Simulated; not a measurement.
**Be2C (Fm-3m): Zr_Be, q = 0**

One charge state (0) of a substitutional impurity in Be2C (Fm-3m), run in a cell of 81 host atoms with 1 Be taken out and 1 Zr put in.

Main program and level: unnamed code; plane-wave PAW DFT, PBE and HSE06; relaxation and single points of a defect supercell.

Most raw output is cut from this account.

In doubt: the hybrid run may have settled on a false gap or state (step 4), so the values of those runs are not to be relied on; a hybrid run on one k-point (step 4), which bears on gaps, levels and energies.

### Step 1. The structure

The cell holds 81 atoms: 53 Be, 27 C and 1 Zr. Cell: a = 9.135 Å, b = 9.135 Å, c = 9.135 Å, α = 60.0°, β = 60.0°, γ = 60.0°. It derives from Be2C (space group Fm-3m). Nearest the centre at fractional (0.417, 0.417, 0.417): Zr41 at 0.00 Å, C51 at 1.86 Å, C69 at 1.86 Å, C45 at 1.86 Å, C42 at 1.86 Å, Be13 at 2.15 Å, Be31 at 2.15 Å, Be37 at 2.15 Å.

Screening for the image-charge correction: ε∞ = 6.97, ε0 = 14.34, computed on the host (DFPT, PBEsol).

The cell's shortest repeat is 9.1 Å.

### Step 2. Relaxing the atoms, PBE

Random displacements of about 0.05 Å break the site symmetry at the start, so that the relaxation can reach a distorted minimum if there is one. Forces are taken at the zone centre alone.

A first try with fixed occupations did not converge (60 cycles in all, 2 s). This run has a Fermi–Dirac width of 0.01 eV.

File q0.relax_smeared/input.yaml:

```yaml
crystal:
  lattice:
    - [0.0, 2.15303083, 2.15303083]
    - [2.15303083, 0.0, 2.15303083]
    - [2.15303083, 2.15303083, 0.0]
  atoms:
    - { symbol: Be, position: [0.75, 0.75, 0.75] }
    - { symbol: Be, position: [0.25, 0.25, 0.25] }
    - { symbol: C, position: [0.0, 0.0, 0.0] }
  supercell: [3, 3, 3]
  defects: [{ substitution: { at: 40, symbol: Zr } }]
basis:
  ecutwfc: 420
  xc_grid: 2
hamiltonian:
  xc: pbe
kpoints:
  mp_grid: { grid: [1, 1, 1] }
scf:
  occupations: { method: fermi_dirac, width: 0.01 }
  max_iter: 60
output:
  forces: true
  charged_corrections:
    epsilon: 6.97
    static_epsilon: 14.34
    defect_position: [0.416667, 0.416667, 0.416667]
relax:
  f_tol: 0.02
  max_steps: 60
  random_displacement: { amplitude: 0.05, seed: 784 }
checkpoint:
  write: "../q0.relax_smeared.run"
  compress: false
  write_wavefunctions: true
  write_every: 100000
```

Started as:

```console
dft run input.yaml --threads 32 --pin off --max-ram 131891MiB --backend cuda --events-out ev --progress --plain --runs-dir out
```

The job ended after 11 s (1 × NVIDIA GB200 with 32 threads of Arm Neoverse V2, shared host; peak memory 1.1 GiB; 62 s of CPU time).

Step by step:

| step | energy less that of the first step (eV) | largest force component (eV/Å) |
| --- | --- | --- |
| 1 | 0.0000 | 6.5780 |
| 2 | -4.6348 | 2.4873 |
| 3 | -6.3475 | 0.4849 |
| 4 | -6.5010 | 0.4151 |
| 5 | -6.5444 | 0.1714 |
| 6 | -6.5511 | 0.0777 |
| 7 | -6.5537 | 0.0669 |
| 8 | -6.5187 | 0.2364 |
| 9 | -6.5626 | 0.0529 |
| 10 | -6.5630 | 0.1056 |
| 11 | -6.5325 | 0.3606 |
| 12 | -6.5826 | 0.0862 |
| 13 | -6.5885 | 0.1110 |
| 14 | -6.5947 | 0.0620 |
| 15 | -6.5624 | 0.4128 |
| 16 | -6.5990 | 0.0445 |
| 17 | -6.5778 | 0.2742 |
| 18 | -6.6017 | 0.0220 |
| 19 | -6.6025 | 0.0261 |
| 20 | -6.6028 | 0.0170 |

Relaxation steps 8, 11, 15, 17 were tried and not accepted.

The atoms that moved most (Å, from the sites as typed, ahead of the random displacement, the mean shift of all atoms taken out):

| atom | dx | dy | dz | length |
| --- | --- | --- | --- | --- |
| Be10 | -0.339 | -0.339 | -0.296 | 0.563 |
| Be4 | 0.225 | 0.240 | -0.262 | 0.421 |
| C42 | -0.245 | -0.210 | -0.075 | 0.332 |
| Be13 | 0.258 | -0.063 | 0.142 | 0.302 |
| C51 | 0.229 | -0.001 | 0.192 | 0.299 |
| Zr41 | 0.040 | -0.198 | -0.066 | 0.212 |
| C45 | 0.047 | 0.134 | -0.139 | 0.198 |
| Be28 | -0.190 | 0.005 | 0.035 | 0.193 |

The largest force component ends at 0.0170 eV/Å, within the tolerance of 0.02 eV/Å. The energy fell by 6.60 eV, counted from the randomly displaced start.

Neighbours of Zr41 at the end:

| atom | distance (Å) |
| --- | --- |
| C51 | 2.039 |
| C42 | 2.054 |
| C45 | 2.116 |
| C69 | 2.131 |
| Be10 | 2.336 |
| Be13 | 2.385 |
| Be37 | 2.387 |
| Be28 | 2.393 |
| Be4 | 2.397 |
| Be31 | 2.415 |

### Step 3. Single point

This run also reports how far each state near the gap is spread.

File q0.semi/input.yaml:

```yaml
crystal:
  checkpoint: "../q0.relax_smeared.run"
  host: checkpoint
basis:
  ecutwfc: 420
  xc_grid: 2
hamiltonian:
  xc: pbe
kpoints:
  mp_grid: { grid: [1, 1, 1] }
scf:
  occupations: { method: fermi_dirac, width: 0.01 }
  max_iter: 60
output:
  forces: true
  charged_corrections:
    epsilon: 6.97
    static_epsilon: 14.34
    defect_position: [0.416667, 0.416667, 0.416667]
  eigenvalues: true
  eigenstates: { localisation: true }
checkpoint:
  read: "../q0.relax_smeared.run"
  write: "../q0.semi.run"
  compress: false
  write_wavefunctions: false
  write_every: 100000
```

Elapsed: 1.4 s, on 1 × NVIDIA GB200 with 32 threads; peak memory 1.1 GiB; 3.5 s of CPU time.

From eigenstates.tsv, first k-point; energies on the run's zero. The participation number counts the atoms that a state is spread over, of 81; bands count from 0.

| spin | band | energy (eV) | occupation | participation | largest share on | share |
| --- | --- | --- | --- | --- | --- | --- |
| both | 107 | 8.968 | 2.00 | 31.8 | C51 | 0.09 |
| both | 108 | 9.102 | 2.00 | 29.4 | C42 | 0.11 |
| both | 109 | 10.109 | 2.00 | 45.0 | C63 | 0.04 |
| both | 110 | 10.161 | 2.00 | 44.7 | C81 | 0.04 |
| both | 111 | 10.213 | 2.00 | 44.7 | C54 | 0.03 |
| both | 112 | 11.526 | 2.00 | 17.4 | Zr41 | 0.19 |
| both | 113 | 11.687 | 0.00 | 16.0 | Zr41 | 0.21 |
| both | 114 | 12.281 | 0.00 | 37.5 | Zr41 | 0.11 |
| both | 115 | 12.402 | 0.00 | 34.8 | Zr41 | 0.12 |
| both | 116 | 12.494 | 0.00 | 41.2 | Zr41 | 0.11 |
| both | 117 | 12.597 | 0.00 | 69.8 | Be37 | 0.02 |

Under PBE at the zone centre alone, the highest filled state is spread over 17 of 81 atoms, and the lowest empty one, 0.16 eV above it, is spread over 16 of 81 atoms.

### Step 4. Levels and charges at this geometry, HSE06

Exact exchange opens the gap and lessens the self-interaction that spreads bound carriers; this run is a single point, since a relaxation would cost many times more. This run also reports how far each state near the gap is spread.

q0.hyb/input.yaml, as its differences from q0.semi/input.yaml of step 3:

```diff
@@ -7,3 +7,3 @@
 hamiltonian:
-  xc: pbe
+  xc: hse06
 kpoints:
@@ -23,3 +23,3 @@
   read: "../q0.relax_smeared.run"
-  write: "../q0.semi.run"
+  write: "../q0.hyb.run"
   compress: false
```

Elapsed: 4.9 s, on 1 × NVIDIA GB200 with 32 threads; peak memory 1.5 GiB.

Under HSE06 at the zone centre alone the largest force component on this structure is 0.17 eV/Å, so it isn't at rest in these settings.

Under HSE06 at the zone centre alone, the highest filled state is spread over 15 of 81 atoms, and the lowest empty one, 0.74 eV above it, is spread over 17 of 81 atoms.

### Step 5. One more run at this charge

The same structure is run with another model, to see what that does to the forces and levels; the change is named below.

File q0.relax.try0/input.yaml:

```yaml
crystal:
  lattice:
    - [0.0, 6.45909249, 6.45909249]
    - [6.45909249, 0.0, 6.45909249]
    - [6.45909249, 6.45909249, 0.0]
  atoms:
    - { symbol: Be, position: [0.24783, 0.245922, 0.240699] }
    - { symbol: Be, position: [0.0812, 0.084038, 0.083547] }
[... 1 atom line left out ...]
    - { symbol: Be, position: [0.230027, 0.228148, 0.639945] }
[... 5 atom lines left out ...]
    - { symbol: Be, position: [0.226281, 0.560027, 0.220751] }
[... 2 atom lines left out ...]
    - { symbol: Be, position: [0.235252, 0.618844, 0.587828] }
[... 14 atom lines left out ...]
    - { symbol: Be, position: [0.600206, 0.237339, 0.233282] }
[... 2 atom lines left out ...]
    - { symbol: Be, position: [0.588849, 0.244314, 0.586837] }
[... 5 atom lines left out ...]
    - { symbol: Be, position: [0.58989, 0.600297, 0.242145] }
[... 3 atom lines left out ...]
    - { symbol: Zr, position: [0.392265, 0.429616, 0.40986] }
    - { symbol: C, position: [0.329269, 0.32446, 0.304266] }
[... 2 atom lines left out ...]
    - { symbol: C, position: [0.328418, 0.315516, 0.691744] }
[... 1 atom line left out ...]
    - { symbol: Be, position: [0.404182, 0.747625, 0.09509] }
[... 3 atom lines left out ...]
    - { symbol: C, position: [0.329514, 0.699028, 0.336401] }
[... 17 atom lines left out ...]
    - { symbol: C, position: [0.677614, 0.327468, 0.329146] }
[... 11 atom lines left out ...]
    - { symbol: C, position: [0.667931, 0.66615, 0.666609] }
  host:
    repeats: [3, 3, 3]
    atoms:
      - { symbol: Be, position: [0.75, 0.75, 0.75] }
      - { symbol: Be, position: [0.25, 0.25, 0.25] }
      - { symbol: C, position: [0.0, 0.0, 0.0] }
basis:
  ecutwfc: 420
  xc_grid: 2
hamiltonian:
  xc: pbe
  hubbard: { sites: [{ species: Zr, l: d, u_eff: 3.0 }], double_counting: amf }
kpoints:
  mp_grid: { grid: [1, 1, 1] }
scf:
  occupations: { method: fermi_dirac, width: 0.01 }
  max_iter: 60
output:
  forces: true
  charged_corrections:
    epsilon: 6.97
    static_epsilon: 14.34
    defect_position: [0.416667, 0.416667, 0.416667]
  eigenvalues: true
```

Elapsed: 1.7 s, on 1 × NVIDIA GB200 with 32 threads; peak memory 1.1 GiB.

The change under test: hamiltonian.hubbard. Keys that steer the run, such as step limits, occupations and the start, can differ too, as the input shows.

With another functional, other potentials or another cell content the total energies don't compare. The largest force component is 0.311 eV/Å.

### Step 6. Results

* charge: 0
* total moment: none, the run has no spin polarisation
* energy gained in the first finished relaxation of this state as set up: 6.60 eV, from the randomly displaced start
* largest displacement from the ideal sites (PBE): 0.56 Å
* neighbours of Zr41 (PBE): C 2.04, C 2.05, C 2.12, C 2.13, Be 2.34, Be 2.38, Be 2.39, Be 2.39, Be 2.40, Be 2.41 Å
* move of Zr41 off its site: 0.21 Å
* highest filled state at the first k-point (PBE, zone centre alone): spread over 17 of 81 atoms
* lowest empty state at the first k-point (PBE, zone centre alone): 0.16 eV above it, spread over 16 of 81 atoms
* highest filled state at the first k-point (HSE06, zone centre alone): spread over 15 of 81 atoms
* lowest empty state at the first k-point (HSE06, zone centre alone): 0.74 eV above it, spread over 17 of 81 atoms

In words: At charge 0 the cell relaxes by 6.60 eV from its start (a figure that depends in part on that start) in its first finished relaxation; after the last one (PBE) atoms stand up to 0.56 Å from the ideal sites; at the first k-point (PBE, zone centre alone) the highest filled state is spread over 17 of 81 atoms and the lowest empty one lies 0.16 eV above it. The energy fell by 6.603 eV from the randomly displaced start; against the sites as typed, Be10 ends farthest off, by 0.56 Å, once the mean shift is taken out. Fixed occupations did not converge here, and a width of 0.01 eV did. Filled and empty levels lie under 1 eV apart, and no spin-polarised run was made, so a triplet could lie lower. What this leaves open (PBE results): sampling at the zone centre alone can move energies of charged and open-shell states by tenths of an eV or more in cells of this size; PBE makes the gap too small and tends to spread out bound carriers.

[Logs are printed without paths, hosts, clocks, repeated set-up lines and the standing remarks that a program may print on its own settings, such as how far it seeks lower states.]

[Hosts, paths, dates, database ids (printed as entryN), source tags and the programs' standing remarks are cut or masked in the printed files.]

[A defect's name tells the site on which it was built; relaxed atoms can leave that site.]

[For some hosts the program warned that the k-mesh of the response run may be too coarse for force constants and the static dielectric constant; such warnings are not shown here.]
